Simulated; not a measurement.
**CdS (F-43m):V_S-Al_Cd, thermodynamic levels from a 54-atom cell**

Wanted: the transition levels of a complex in CdS (F-43m), from a cell of 54 host atoms with 1 site emptied and Al put on another atom's site.

Main program and level: unnamed code; place-levels on r2SCAN runs: charge-transition levels and formation energies with image-charge correction and potential alignment at the atomic sites; PAW set soft_1.

## 1. Starting point

The cell holds 53 atoms: 26 Cd, 26 S and 1 Al. Cell: a = 12.471 Å, b = 12.471 Å, c = 12.471 Å, α = 60.0°, β = 60.0°, γ = 60.0°. It derives from CdS (space group F-43m). Nearest the centre at fractional (0.292, 0.625, 0.625): Al34 at 1.27 Å, Cd28 at 3.20 Å, Cd16 at 3.20 Å, Cd32 at 3.20 Å, S15 at 3.20 Å, S11 at 3.20 Å, S27 at 3.20 Å, S21 at 4.35 Å.

Screening for the image-charge correction: ε∞ = 6.49, ε0 = 10.34, computed on the host (DFPT, PBEsol, on the r2SCAN cell), and a cell off the functional's own equilibrium shifts the ionic part.

The cell's shortest repeat is 12.5 Å.

## 2. The runs of each charge state

A transition level is the Fermi level at which two charge states cost the same, so each charge needs its own total energy, at its own relaxed structure.

Random displacements of about 0.05 Å break the site symmetry at the start, so that the relaxation can reach a distorted minimum if there is one. Forces are taken at one point at (¼, ¼, ¼). The cell holds 1 electron more than the neutral one, with a uniform background that keeps it neutral on the whole.

The sampling was tested on the host first: at the k-points planned (1x1x1 shifted 0.25 0.25 0.25) its energy lies 0.033 eV an atom from the dense-mesh value, so the final energies take a denser sampling.

One of the inputs; charge, spin and start change from state to state.

The input, qm1.relax/input.yaml:

```yaml
crystal:
  lattice:
    - [0.0, 8.81802968, 8.81802968]
    - [8.81802968, 0.0, 8.81802968]
    - [8.81802968, 8.81802968, 0.0]
  atoms:
    - { symbol: Cd, position: [0.0, 0.0, 0.0] }
    - { symbol: S, position: [0.25, 0.25, 0.25] }
[... 2 atom lines left out ...]
    - { symbol: Cd, position: [0.0, 0.0, 0.66666667] }
    - { symbol: S, position: [0.25, 0.25, 0.91666667] }
[... 4 atom lines left out ...]
    - { symbol: S, position: [0.25, 0.58333333, 0.91666667] }
    - { symbol: Cd, position: [0.0, 0.66666667, 0.0] }
    - { symbol: S, position: [0.25, 0.91666667, 0.25] }
[... 1 atom line left out ...]
    - { symbol: S, position: [0.25, 0.91666667, 0.58333333] }
    - { symbol: Cd, position: [0.0, 0.66666667, 0.66666667] }
[... 3 atom lines left out ...]
    - { symbol: Cd, position: [0.33333333, 0.0, 0.33333333] }
    - { symbol: S, position: [0.58333333, 0.25, 0.58333333] }
[... 2 atom lines left out ...]
    - { symbol: Cd, position: [0.33333333, 0.33333333, 0.0] }
    - { symbol: S, position: [0.58333333, 0.58333333, 0.25] }
[... 1 atom line left out ...]
    - { symbol: S, position: [0.58333333, 0.58333333, 0.58333333] }
    - { symbol: Cd, position: [0.33333333, 0.33333333, 0.66666667] }
[... 3 atom lines left out ...]
    - { symbol: Cd, position: [0.33333333, 0.66666667, 0.33333333] }
[... 1 atom line left out ...]
    - { symbol: Al, position: [0.33333333, 0.66666667, 0.66666667] }
[... 11 atom lines left out ...]
    - { symbol: Cd, position: [0.66666667, 0.33333333, 0.66666667] }
    - { symbol: S, position: [0.91666667, 0.58333333, 0.91666667] }
[... 2 atom lines left out ...]
    - { symbol: Cd, position: [0.66666667, 0.66666667, 0.33333333] }
    - { symbol: S, position: [0.91666667, 0.91666667, 0.58333333] }
[... 1 atom line left out ...]
    - { symbol: S, position: [0.91666667, 0.91666667, 0.91666667] }
  host:
    repeats: [3, 3, 3]
    atoms:
      - { symbol: Cd, position: [0.0, 0.0, 0.0] }
      - { symbol: S, position: [0.75, 0.75, 0.75] }
total_charge: -1
basis:
  ecutwfc: 500
  xc_grid: 2
hamiltonian:
  xc: r2scan
  pseudopotentials: { kind: paw, paw: { folder: soft_1 } }
kpoints:
  mp_grid: { grid: [1, 1, 1], shift: [0.25, 0.25, 0.25] }
scf:
  occupations: { method: fixed }
  max_iter: 100
output:
  forces: true
  charged_corrections:
    epsilon: 6.49
    static_epsilon: 10.34
    defect_position: [0.291667, 0.625, 0.625]
relax:
  f_tol: 0.02
  max_steps: 80
  random_displacement: { amplitude: 0.05, seed: 8420 }
checkpoint:
  write: "../qm1.relax.run"
  compress: false
  write_wavefunctions: true
  write_every: 100000
```

Started as:

```bash
> dft run input.yaml --threads 32 --pin off --max-ram 56524MiB --backend cuda --events-out ev --progress --plain --runs-dir out --max-vram 78GiB
```

Defect states can disperse in a cell of this size, so the energy is taken again at a 2×2×2 shifted mesh, on the relaxed structure.

The run of this state that the levels use, under r2SCAN:

The input, qm1.point/input.yaml:

```yaml
crystal:
  checkpoint: "../qm1.relax.run"
  host: checkpoint
total_charge: -1
basis:
  ecutwfc: 500
  xc_grid: 2
hamiltonian:
  xc: r2scan
  pseudopotentials: { kind: paw, paw: { folder: soft_1 } }
kpoints:
  mp_grid: { grid: [2, 2, 2], shift: [0.5, 0.5, 0.5] }
scf:
  occupations: { method: fermi_dirac, width: 0.01 }
  max_iter: 100
output:
  forces: true
  eigenvalues: true
  charged_corrections:
    epsilon: 6.49
    static_epsilon: 10.34
    defect_position: [0.291667, 0.625, 0.625]
  eigenstates: { localisation: true }
  populations: true
  band_densities: [{ bands: [v1, v1] }, { bands: [c1, c1] }]
  write_density: true
  write_potential: true
  volumetric_format: npy
  elf: true
checkpoint:
  read: "../qm1.relax.run"
  write: "../qm1.point.run"
  compress: false
  write_wavefunctions: false
  write_every: 100000
```

Relaxations under r2SCAN at one point at (¼, ¼, ¼); times on 1 × NVIDIA GB200 with 32 threads of Arm Neoverse V2, shared host:

```csv
charge,moment (μB),occupations,outcome,steps,largest displacement against the far atoms (Å),time
−1,0,fixed,converged,19,1.39,16 s
−1,2,fixed,converged,8,0.58,14 s
0,1,fixed,converged,8,0.57,14 s
+1,0,fixed,converged,11,0.70,12 s
+1,2,fixed,converged,10,0.48,17 s
+2,1,fixed,converged,7,0.48,14 s
+3,0,fixed,converged,7,0.69,8.9 s
+3,2,fixed,converged,7,0.47,19 s
```

Single points under r2SCAN at a 2×2×2 shifted mesh; times on 1 × NVIDIA GB200 with 32 threads of Arm Neoverse V2, shared host:

```csv
charge,moment (μB),occupations,outcome,time
−1,0,fermi-dirac,converged,5.6 s
−1,2,fermi-dirac,converged,13 s
0,1,fermi-dirac,converged,11 s
+1,0,fermi-dirac,converged,4.8 s
+1,2,fermi-dirac,converged,11 s
+2,1,fermi-dirac,converged,11 s
+3,0,fermi-dirac,converged,4.3 s
+3,2,fermi-dirac,converged,12 s
```

Distances (Å) from the ideal centre to the nearest atoms after relaxation with r2SCAN:

| charge | moment (μB) | 1. | 2. | 3. | 4. | 5. | 6. |
| --- | --- | --- | --- | --- | --- | --- | --- |
| −1 | 0 | Al 1.39 | Cd 1.85 | S 2.75 | Cd 2.88 | Cd 2.89 | S 3.22 |
| −1 | 2 | Al 1.44 | Cd 2.77 | Cd 2.78 | Cd 2.78 | S 3.09 | S 3.09 |
| 0 | 1 | Al 1.43 | Cd 2.77 | Cd 2.78 | Cd 2.78 | S 3.07 | S 3.07 |
| +1 | 0 | Al 1.95 | Cd 2.81 | Cd 2.81 | Cd 2.82 | S 3.06 | S 3.06 |
| +1 | 2 | Al 1.34 | S 3.02 | S 3.02 | S 3.02 | Cd 3.65 | Cd 3.65 |
| +2 | 1 | Al 1.40 | S 3.01 | S 3.01 | S 3.02 | Cd 3.65 | Cd 3.65 |
| +3 | 0 | Al 1.97 | S 3.01 | S 3.02 | S 3.02 | Cd 3.79 | Cd 3.79 |
| +3 | 2 | Al 1.40 | S 3.01 | S 3.02 | S 3.02 | Cd 3.63 | Cd 3.63 |

## 3. Placing the levels, r2SCAN

A charged cell interacts with its images and the background, and its potential has another zero than the host's. place-levels removes the first by a point-charge model, screened by the static dielectric constant since the ions have relaxed around the charge, and the second by comparing potentials at atoms far from the defect.

The host is a run of the defect-free crystal in the same cutoffs, grids and k-points, so that basis and sampling errors cancel in part in the differences. The host is run in a cell of 2 atoms on a matching mesh. Its band edges are searched through the zone by a band path, so the gap is smaller than, or equal to, that on the mesh. Chemical potentials are energies per atom of S (S12 rings, Pnnm, not the stable S8 form), Cd (hcp) and Al (fcc), run with the same functional and cutoff.

The input, levels.point.yaml:

```yaml
host:
  run: host.point.run
states: [qm1.point.run, qm1_M2.point.run, q0_M1.point.run, qp1.point.run, qp1_M2.point.run, qp2_M1.point.run, qp3.point.run, qp3_M2.point.run]
geometry_from:
  qm1.point.run: qm1.relax.run
  qm1_M2.point.run: qm1_M2.relax.run
  q0_M1.point.run: q0_M1.relax.run
  qp1.point.run: qp1.relax.run
  qp1_M2.point.run: qp1_M2.relax.run
  qp2_M1.point.run: qp2_M1.relax.run
  qp3.point.run: qp3.relax.run
  qp3_M2.point.run: qp3_M2.relax.run
  host.point.run: host.relax.run
chemical_potentials:
  S:
    energy: -905.804739
    dataset: "<sha256 of the dataset>"
  Cd:
    energy: -8268.253598
    dataset: "<sha256 of the dataset>"
  Al:
    energy: -540.418346
    dataset: <sha256 of the dataset>
epsilon: 6.49
static_epsilon: 10.34
vertical:
  - { from: qm1.point.run, to: qm1.point_neutral.run }
  - { from: qm1_M2.point.run, to: qm1_M2.point_neutral.run }
  - { from: qp1.point.run, to: qp1.point_neutral.run }
  - { from: qp1_M2.point.run, to: qp1_M2.point_neutral.run }
  - { from: qp2_M1.point.run, to: qp2_M1.point_neutral.run }
  - { from: qp3.point.run, to: qp3.point_neutral.run }
  - { from: qp3_M2.point.run, to: qp3_M2.point_neutral.run }
```

Started as:

```bash
> dft place-levels levels.point.yaml -- --threads 32 --pin off --max-ram 56524MiB --backend cuda --max-vram 78GiB
```

Numbers of over 12 decimals in the logs are rounded to 6 here.

The log of the run:

```text
[... repeated set-up lines and file paths are left out, and long positions are rounded to six places ...]
(+3/+2) 0.954 eV above the valence edge, 0.584 eV under the conduction edge; not on the lower envelope
(+2/+1) 0.550 eV above the valence edge, 0.988 eV under the conduction edge; not on the lower envelope
(+1/0) 1.753 eV above the valence edge, in the conduction band; not on the lower envelope
(0/-1) 1.722 eV above the valence edge, in the conduction band; not on the lower envelope
(+3/+1) 0.752 eV above the valence edge, 0.786 eV under the conduction edge: charges between them are lowest nowhere
(+1/-1) 1.738 eV above the valence edge, in the conduction band: charges between them are lowest nowhere
formation energy of charge +3: +0.175 eV with the Fermi level at the valence edge
formation energy of charge +2: +1.128 eV with the Fermi level at the valence edge
formation energy of charge +1: +1.678 eV with the Fermi level at the valence edge
formation energy of charge 0: +3.431 eV with the Fermi level at the valence edge
formation energy of charge -1: +5.153 eV with the Fermi level at the valence edge
vertical -1 to 0: no energy, since no alignment is typed
  the change from vertical[0].from (qm1.point.run) to vertical[0].to (qm1.point_neutral.run): by its potential at epsilon 6.49 it stands at 0.264 0.598 0.593, with an rms radius of about 1.9 Å (1.2 1.2 0.7 Å across the planes of the cell's vectors); [...]
vertical -1 to 0: no energy, since no alignment is typed
  the change from vertical[1].from (qm1_M2.point.run) to vertical[1].to (qm1_M2.point_neutral.run): by its potential at epsilon 6.49 it stands at 0.259 0.592 0.592, with an rms radius of about 4.6 Å (2.7 2.7 2.7 Å across the planes of the cell's vectors); [...]
vertical +1 to 0: no energy, since no alignment is typed
  the change from vertical[2].from (qp1.point.run) to vertical[2].to (qp1.point_neutral.run): by its potential at epsilon 6.49 it stands at 0.270 0.603 0.603, with an rms radius of about 4.5 Å (2.6 2.6 2.6 Å across the planes of the cell's vectors); [...]
vertical +1 to 0: no energy, since no alignment is typed
  the change from vertical[3].from (qp1_M2.point.run) to vertical[3].to (qp1_M2.point_neutral.run): by its potential at epsilon 6.49 it stands at 0.274 0.608 0.608, with an rms radius of about 2.7 Å (1.6 1.6 1.6 Å across the planes of the cell's vectors); [...]
vertical +2 to 0: no energy, since no alignment is typed
  the change from vertical[4].from (qp2_M1.point.run) to vertical[4].to (qp2_M1.point_neutral.run): by its potential at epsilon 6.49 it stands at 0.257 0.591 0.591, with an rms radius of about 4.2 Å (2.4 2.4 2.4 Å across the planes of the cell's vectors); [...]
vertical +3 to 0: no energy, since no alignment is typed
  the change from vertical[5].from (qp3.point.run) to vertical[5].to (qp3.point_neutral.run): by its potential at epsilon 6.49 it stands at 0.280 0.613 0.613, with an rms radius of about 4.2 Å (2.4 2.4 2.4 Å across the planes of the cell's vectors); [...]
vertical +3 to 0: no energy, since no alignment is typed
  the change from vertical[6].from (qp3_M2.point.run) to vertical[6].to (qp3_M2.point_neutral.run): by its potential at epsilon 6.49 it stands at 0.244 0.579 0.578, with an rms radius of about 5.4 Å (3.1 3.1 3.1 Å across the planes of the cell's vectors); [...]
  edges by r2scan, gap 1.537 eV; the host is sampled to repeats of 24.94 Å
  the defect's cells are sampled to repeats of 24.94 Å, like sampling
[...]
of vertical[2].to (qp1.point_neutral.run): its displacements don't fall off away from the defect: farther atoms stand 0.053 Å off the host's places. [...]
  of vertical[3].from (qp1_M2.point.run): its moments are held at its close (magnetization.spin_locking), by a field of 0.436 eV a Bohr magneton, and its energy and levels are of the state that this holds: a run that lets them go can end lower; [...]
  of vertical[3].to (qp1_M2.point_neutral.run): its moments are held at its close (magnetization.spin_locking), by a field of 0.069 eV a Bohr magneton, and its energy and levels are of the state that this holds: a run that lets them go can end lower; [...]
  of vertical[4].from (qp2_M1.point.run): stability_check_not_made; [...]
  of vertical[4].to (qp2_M1.point_neutral.run): its moments are held at its close (magnetization.spin_locking), by a field of
```

Wall time 0.76 s (32 threads of Arm Neoverse V2, shared host).

(Part 1 of 2 ends here.)

[Logs are printed without paths, hosts, clocks, repeated set-up lines and the standing remarks that a program may print on its own settings, such as how far it seeks lower states.]

[Hosts, paths, dates, database ids (printed as entryN), source tags and the programs' standing remarks are cut or masked in the printed files.]

[Where a table of states has a column of steps, it counts the stored structures, which are thinned; the runs took as many ionic steps or more.]

[A defect's name tells the site on which it was built; relaxed atoms can leave that site.]

[For some hosts the program warned that the k-mesh of the response run may be too coarse for force constants and the static dielectric constant; such warnings are not shown here.]
